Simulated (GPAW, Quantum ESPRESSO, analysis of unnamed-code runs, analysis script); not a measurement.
# Ge_Al in Al2O3 (R-3c): levels and formation energies (Quantum ESPRESSO)

Aim: transition levels and formation energies of Ge_Al in Al2O3 (R-3c), from a cell of 80 host atoms with 1 Al taken out and 1 Ge put in.

Main program and level: Quantum ESPRESSO 7.5; Quantum ESPRESSO plane-wave DFT, PBEsol, GBRV 1.5 PBEsol potentials.

## Step 1: The starting structure

The cell holds 80 atoms: 31 Al, 1 Ge and 48 O. Its edges and angles: a = 10.292 Å, b = 10.292 Å, c = 10.292 Å, α = 55.4°, β = 55.4°, γ = 55.4°. It derives from Al2O3 (space group R-3c). Nearest the centre at fractional (0.426, 0.426, 0.426): Ge2 at 0.00 Å, O49 at 1.86 Å, O20 at 1.86 Å, O26 at 1.86 Å, O25 at 1.98 Å, O18 at 1.98 Å, O47 at 1.98 Å, Al1 at 2.66 Å.

Coordinates:

```xyz
80
Lattice="4.7800 2.7597 8.6863 -4.7800 2.7597 8.6863 0.0000 -5.5194 8.6863" Properties=species:S:1:pos:R:3 pbc="T T T"
Al    0.0000    0.0000    8.4418
Ge    0.0000    0.0000   11.1023
Al    0.0000    0.0000    1.9271
Al    0.0000    0.0000    4.5876
O     0.9281   -1.3799    5.4289
O     1.6590    0.1138    7.6005
O    -1.6590   -0.1138    5.4289
O     0.7310    1.4937    5.4289
O    -0.7310   -1.4937    7.6005
O    -0.9281    1.3799    7.6005
Al    0.0000   -2.7597   12.7850
Al    0.0000   -2.7597   15.4455
Al    0.0000   -2.7597    6.2703
Al    0.0000   -2.7597    8.9307
O     0.9281   -4.1396    9.7721
O     1.6590   -2.6459   11.9436
O    -1.6590   -2.8735    9.7721
O     0.7310   -1.2661    9.7721
O    -0.7310   -4.2534   11.9436
O    -0.9281   -1.3799   11.9436
Al   -2.3900    1.3799   12.7850
Al   -2.3900    1.3799   15.4455
Al   -2.3900    1.3799    6.2703
Al   -2.3900    1.3799    8.9307
O    -1.4619    0.0000    9.7721
O    -0.7310    1.4937   11.9436
O    -4.0490    1.2661    9.7721
O    -1.6590    2.8735    9.7721
O    -3.1210   -0.1138   11.9436
O    -3.3181    2.7597   11.9436
Al   -2.3900   -1.3799   17.1281
Al   -2.3900   -1.3799   19.7886
Al   -2.3900   -1.3799   10.6134
Al   -2.3900   -1.3799   13.2739
O    -1.4619   -2.7597   14.1152
O    -0.7310   -1.2661   16.2868
O    -4.0490   -1.4937   14.1152
O    -1.6590    0.1138   14.1152
O    -3.1210   -2.8735   16.2868
O    -3.3181    0.0000   16.2868
Al    2.3900    1.3799   12.7850
Al    2.3900    1.3799   15.4455
Al    2.3900    1.3799    6.2703
Al    2.3900    1.3799    8.9307
O     3.3181    0.0000    9.7721
O     4.0490    1.4937   11.9436
O     0.7310    1.2661    9.7721
O     3.1210    2.8735    9.7721
O     1.6590   -0.1138   11.9436
O     1.4619    2.7597   11.9436
Al    2.3900   -1.3799   17.1281
Al    2.3900   -1.3799   19.7886
Al    2.3900   -1.3799   10.6134
Al    2.3900   -1.3799   13.2739
O     3.3181   -2.7597   14.1152
O     4.0490   -1.2661   16.2868
O     0.7310   -1.4937   14.1152
O     3.1210    0.1138   14.1152
O     1.6590   -2.8735   16.2868
O     1.4619    0.0000   16.2868
Al    0.0000    2.7597   17.1281
Al    0.0000    2.7597   19.7886
Al    0.0000    2.7597   10.6134
Al    0.0000    2.7597   13.2739
O     0.9281    1.3799   14.1152
O     1.6590    2.8735   16.2868
O    -1.6590    2.6459   14.1152
O     0.7310    4.2534   14.1152
O    -0.7310    1.2661   16.2868
O    -0.9281    4.1396   16.2868
Al    0.0000    0.0000   21.4713
Al    0.0000    0.0000   24.1317
Al    0.0000    0.0000   14.9565
Al    0.0000    0.0000   17.6170
O     0.9281   -1.3799   18.4584
O     1.6590    0.1138   20.6299
O    -1.6590   -0.1138   18.4584
O     0.7310    1.4937   18.4584
O    -0.7310   -1.4937   20.6299
O    -0.9281    1.3799   20.6299
```

Screening for the image-charge correction: ε∞ = (3.30, 3.30, 3.26) along x, y and z, ε0 = (9.71, 9.71, 11.85) along x, y and z, from a response run on this crystal (DFPT, PBEsol, ph.x of Quantum ESPRESSO) at that run's own cell.

The cell's shortest repeat is 9.6 Å.

## Step 2: Quantum ESPRESSO: the charge states

Each charge needs its own total energy at its own relaxed structure. The first state starts from small random displacements of the atoms near the defect, and the others from the structure of a charge already relaxed. A uniform background keeps charged cells neutral.

Method: Quantum ESPRESSO plane-wave DFT, PBEsol, GBRV 1.5 PBEsol potentials. One state in full; the table below says how the others differ.

Contents of pw.in:

```
&CONTROL
  calculation = 'relax'
  prefix = 'pwscf'
  outdir = './tmp'
  pseudo_dir = './pseudo'
  tprnfor = .true.
  disk_io = 'low'
  nstep = 70
  forc_conv_thr = 0.00097
  etot_conv_thr = 0.0001
/
&SYSTEM
  ibrav = 0
  nat = 80
  ntyp = 3
  ecutwfc = 40
  ecutrho = 324
  nbnd = 201
  occupations = 'fixed'
  tot_charge = 1
  nosym = .true.
/
&ELECTRONS
  conv_thr = 8d-08
  electron_maxstep = 100
  mixing_beta = 0.5
/
&IONS
  ion_dynamics = 'bfgs'
/
ATOMIC_SPECIES
Al    26.9815 al_pbesol_v1.uspp.F.UPF
Ge    72.6300 ge_pbesol_v1.4.uspp.F.UPF
O     15.9990 o_pbesol_v1.2.uspp.F.UPF
CELL_PARAMETERS angstrom
   4.7799813494    2.7597235716    8.6862846280
  -4.7799813494    2.7597235716    8.6862846280
   0.0000000000   -5.5194471434    8.6862846280
ATOMIC_POSITIONS crystal
Al     0.3283683590    0.3210557545    0.3264060226
Ge     0.4288151520    0.4197520157    0.4276705718
[... 15 atom lines left out ...]
O      0.3789524323    0.2252612385    0.5239192579
[... 1 atom line left out ...]
O      0.2760014437    0.4781982030    0.6213766725
[... 4 atom lines left out ...]
O      0.2187343634    0.5341275077    0.3729783955
O      0.4690636968    0.6305804918    0.2743106733
[... 6 atom lines left out ...]
Al     0.0721516805    0.5800744552    0.5727016306
[... 13 atom lines left out ...]
O      0.5310911653    0.3789590133    0.2178176187
[... 1 atom line left out ...]
O      0.6309668532    0.2770803345    0.4679419982
O      0.7737815220    0.4709433618    0.1250283049
[... 2 atom lines left out ...]
Al     0.5722259149    0.0763178526    0.5691391766
[... 9 atom lines left out ...]
Al     0.5703831694    0.5751864743    0.0792942688
[... 16 atom lines left out ...]
O      0.7779218274    0.9720781726    0.6250000000
K_POINTS crystal
1
0.25 0.25 0.25 1.0
```

Contents of pp_potential.in:

```
&INPUTPP
  prefix = 'pwscf'
  outdir = './tmp'
  filplot = 'potential.dat'
  plot_num = 11
/
&PLOT
  nfile = 1
  filepp(1) = 'potential.dat'
  iflag = 3
  output_format = 6
  fileout = 'potential.cube'
/
```

Started as:

```
OMP_NUM_THREADS=1 mpirun -n 4 pw.x -in pw.in > pw.out
OMP_NUM_THREADS=1 mpirun -n 4 pp.x -in pp_potential.in > pp_potential.out
```

What it wrote:

```text
[shortened: banners, details of potentials and solvers, and blank lines are left out]
     one sub-group per band group will be used
     scalapack distributed-memory algorithm (size of sub-group:  2*  2 procs)
     bravais-lattice index     =            0
     lattice parameter (alat)  =      19.4482  a.u.
     unit-cell volume          =    4639.5269 (a.u.)^3
     number of atoms/cell      =           80
     number of atomic types    =            3
     number of electrons       =       394.00
     number of Kohn-Sham states=          201
     kinetic-energy cutoff     =      40.0000  Ry
     charge density cutoff     =     324.0000  Ry
     scf convergence threshold =      8.0E-08
     mixing beta               =       0.5000
     number of iterations used =            8  plain     mixing
     energy convergence thresh.=      1.0E-04
     force convergence thresh. =      9.7E-04
     Exchange-correlation= SLA  PW   PSX  PSC
                           (   1   4  10   8   0   0   0)
     nstep                     =           70
     crystal axes: (cart. coord. in units of alat)
               a(1) = (   0.464457   0.268155   0.844022 )
               a(2) = (  -0.464457   0.268155   0.844022 )
               a(3) = (   0.000000  -0.536309   0.844022 )
     PseudoPot. # 1 for Al read from file:
     al_pbesol_v1.uspp.F.UPF
     Pseudo is Ultrasoft + core correction, Zval =  3.0
[...]
PseudoPot. # 2 for Ge read from file:
     ge_pbesol_v1.4.uspp.F.UPF
     Pseudo is Ultrasoft + core correction, Zval = 14.0
[...]
PseudoPot. # 3 for O  read from file:
     o_pbesol_v1.2.uspp.F.UPF
     Pseudo is Ultrasoft + core correction, Zval =  6.0
[...]
Total force =     0.006638     Total SCF correction =     0.000046
[...]
number of scf cycles    =   8
     number of bfgs steps    =   7
     energy             old  =   -1978.2257826164 Ry
     energy             new  =   -1978.2258949719 Ry
     CASE: energy            _new < energy            _old
     new trust radius        =       0.0048085752 bohr
[...]
ATOMIC_POSITIONS (crystal)
Al               0.3219169018        0.3218629259        0.3214092228
[...]
Self-consistent Calculation
     iteration #  1     ecut=    40.00 Ry     beta= 0.50
     total energy              =   -1978.22595323 Ry
     estimated scf accuracy    <       0.00002281 Ry
     iteration #  2     ecut=    40.00 Ry     beta= 0.50
[...]
total energy              =   -1978.22595551 Ry
     estimated scf accuracy    <          5.1E-09 Ry
     iteration #  6     ecut=    40.00 Ry     beta= 0.50
[...]
k = 0.0000 0.0000 0.2962 ( 19818 PWs)   bands (ev):
   -15.9606 -15.9601 -15.7616 -15.7342 -15.7341 -11.6637 -11.0886 -10.7288
[...]
highest occupied, lowest unoccupied level (ev):     7.5497   12.9615
!    total energy              =   -1978.22595551 Ry
     estimated scf accuracy    <          2.9E-10 Ry
[...]
convergence has been achieved in   6 iterations
     Forces acting on atoms (cartesian axes, Ry/au):
     atom    1 type  1   force =    -0.00030265   -0.00000021    0.00003918
[...]
Total force =     0.004981     Total SCF correction =     0.000036
[...]
bfgs converged in   9 scf cycles and   8 bfgs steps
[...]
End of BFGS Geometry Optimization
     Final energy             =   -1978.2259555123 Ry
[...]
ATOMIC_POSITIONS (crystal)
Al               0.3219169018        0.3218629259        0.3214092228
[...]
JOB DONE.
```

Elapsed: 11 min, on 4 MPI ranks of Arm Neoverse V1, shared host; peak memory 2.4 GiB.

The runs, on 4 MPI ranks of Arm Neoverse V1, shared host:

| charge | moment held (μB) | k-points | occupations | outcome | force calls | largest force component (eV/Å) | time |
| --- | --- | --- | --- | --- | --- | --- | --- |
| +1 | no spin | one point at (¼, ¼, ¼) | fixed | converged | 9 | 0.023 | 11 min |
| 0 | 1 | one point at (¼, ¼, ¼) | fixed | converged | 11 | 0.024 | 26 min |

## Step 3: Corrections and levels

A charged cell interacts with its periodic copies and the background. The energy of a point charge, screened by the host's static dielectric constant, removes the leading part. The potential at far atoms (Gaussian weight of 0.7 Å), less the host's and less the model's, gives a shift, which enters times the charge.

The host is the defect-free supercell at the same k-points; band edges come from the unit cell, dense mesh. Chemical potentials: Al (fcc), Ge (diamond) and O (O2 molecule), in the same program.

Quantum ESPRESSO, by state, in eV:

| charge | moment (μB) | energy over the host, electrons at the valence top | point-charge term | shift at far sites | its spread | correction |
| --- | --- | --- | --- | --- | --- | --- |
| +1 | 0 | -2808.59 | 0.227 | 0.104 | 0.040 | 0.332 |
| 0 | 1 | -2803.82 | 0.000 | 0.096 | 0.040 | 0.000 |

Potentials at atomic sites for charge +1, some of the atoms:

| atom | distance from the model charge, at the starting site (Å) | potential less the host's (eV) | point-charge model (eV) |
| --- | --- | --- | --- |
| O20 | 1.849 | -0.263 | -0.300 |
| O47 | 1.973 | -0.139 | -0.272 |
| O16 | 3.225 | 0.148 | -0.012 |
| Al21 | 3.263 | 0.108 | -0.014 |
| Al44 | 3.530 | 0.150 | 0.011 |
| O45 | 3.569 | 0.165 | 0.017 |
| O6 | 3.878 | 0.080 | 0.021 |
| O35 | 4.326 | 0.177 | 0.054 |
| O30 | 4.399 | 0.178 | 0.059 |
| O78 | 4.457 | 0.095 | 0.060 |
| Al32 | 4.778 | 0.194 | 0.057 |
| O5 | 5.088 | 0.133 | 0.070 |
| O55 | 5.271 | 0.109 | 0.091 |
| O56 | 5.384 | 0.172 | 0.092 |
| Al51 | 5.471 | 0.226 | 0.079 |
| Al71 | 5.768 | 0.171 | 0.088 |

Levels between the charges obtained, the lowest state of each, in eV from the valence top:

| level | corrected | uncorrected |
| --- | --- | --- |
| (+1/0) | 4.432 | 4.763 |

Limit set by the element alone; other compounds of these elements are not counted. Chemical potentials from the elements' reference states: Al 0.00 eV, O -5.17 eV, Ge 0.00 eV. Formation energies (Al-rich), with the Fermi level at the valence top and at the conduction bottom (gap 5.99 eV):

| charge | at valence top (eV) | at conduction bottom (eV) | correction included (eV) |
| --- | --- | --- | --- |
| +1 | 1.67 | 7.66 | 0.33 |
| 0 | 6.10 | 6.10 | 0.00 |

Fermi level (eV), lowest formation energy (eV) and a bar from the least value:
```
     0.00       1.67 
     0.54       2.21 ####
     1.09       2.76 #######
     1.63       3.30 ###########
     2.18       3.84 ###############
     2.72       4.39 ##################
     3.27       4.94 ######################
     3.81       5.48 ##########################
     4.36       6.02 #############################
     4.90       6.10 ##############################
     5.44       6.10 ##############################
     5.99       6.10 ##############################
```

Limit set by the element alone; other compounds of these elements are not counted. Chemical potentials from the elements' reference states: O 0.00 eV, Al -7.75 eV, Ge 0.00 eV. Formation energies (O-rich), with the Fermi level at the valence top and at the conduction bottom (gap 5.99 eV):

| charge | at valence top (eV) | at conduction bottom (eV) | correction included (eV) |
| --- | --- | --- | --- |
| +1 | -6.08 | -0.10 | 0.33 |
| 0 | -1.65 | -1.65 | 0.00 |

```
Fermi level (eV)  lowest formation energy (eV)
            0.00                         -6.08
            0.54                         -5.54
            1.09                         -5.00
            1.63                         -4.45
            2.18                         -3.91
            2.72                         -3.36
            3.27                         -2.82
            3.81                         -2.27
            4.36                         -1.73
            4.90                         -1.65
            5.44                         -1.65
            5.99                         -1.65
```

## Step 4: Results

```
gap of the host                                                                                            : 5.99 eV
level (plus 1/0)                                                                                           : 4.43 eV above the valence top
formation energy at charge plus 1, Fermi level at the valence top, the exchanged atoms from their elements : 1.67 eV
formation energy at charge 0, Fermi level at the valence top, the exchanged atoms from their elements      : 6.10 eV
```

With Quantum ESPRESSO, Ge_Al has (+1/0) at 4.43 eV above the valence top, in a gap of 5.99 eV (charges 0 to +1 were run). The largest correction, 0.332 eV at charge +1, is 0.227 eV from the point charge and 0.104 eV from the shift. At charge 0, the lowest that was run, an empty one-electron level stands about 4.4 eV above the valence top, so further levels may lie in the gap at charges that weren't run. Under O-rich conditions the lowest formation energy of the charges run is negative for Fermi levels from 0.00 to 5.99 eV. The foreign element is taken from its own standard phase; compounds that it forms with the host's elements would lower its chemical potential, for oxides and fluorides by several eV, and raise these energies as much. Where the chemical potentials rest on the O2 molecule, as in the limit rich in that element, it is taken at 0 K, with no correction of the binding and no zero-point energy. What this leaves open: one k-point off the zone centre stands for the whole zone; PBEsol makes the gap too small and tends to spread out bound carriers.

[Logs are printed without paths, hosts, clocks, repeated set-up lines and the standing remarks that a program may print on its own settings, such as how far it seeks lower states.]

[Hosts, paths, dates, database ids (printed as entryN), source tags and the programs' standing remarks are cut or masked in the printed files.]

[Where a table of states has a column of steps, it counts the stored structures, which are thinned; the runs took as many ionic steps or more.]

[For some hosts the program warned that the k-mesh of the response run may be too coarse for force constants and the static dielectric constant; such warnings are not shown here.]
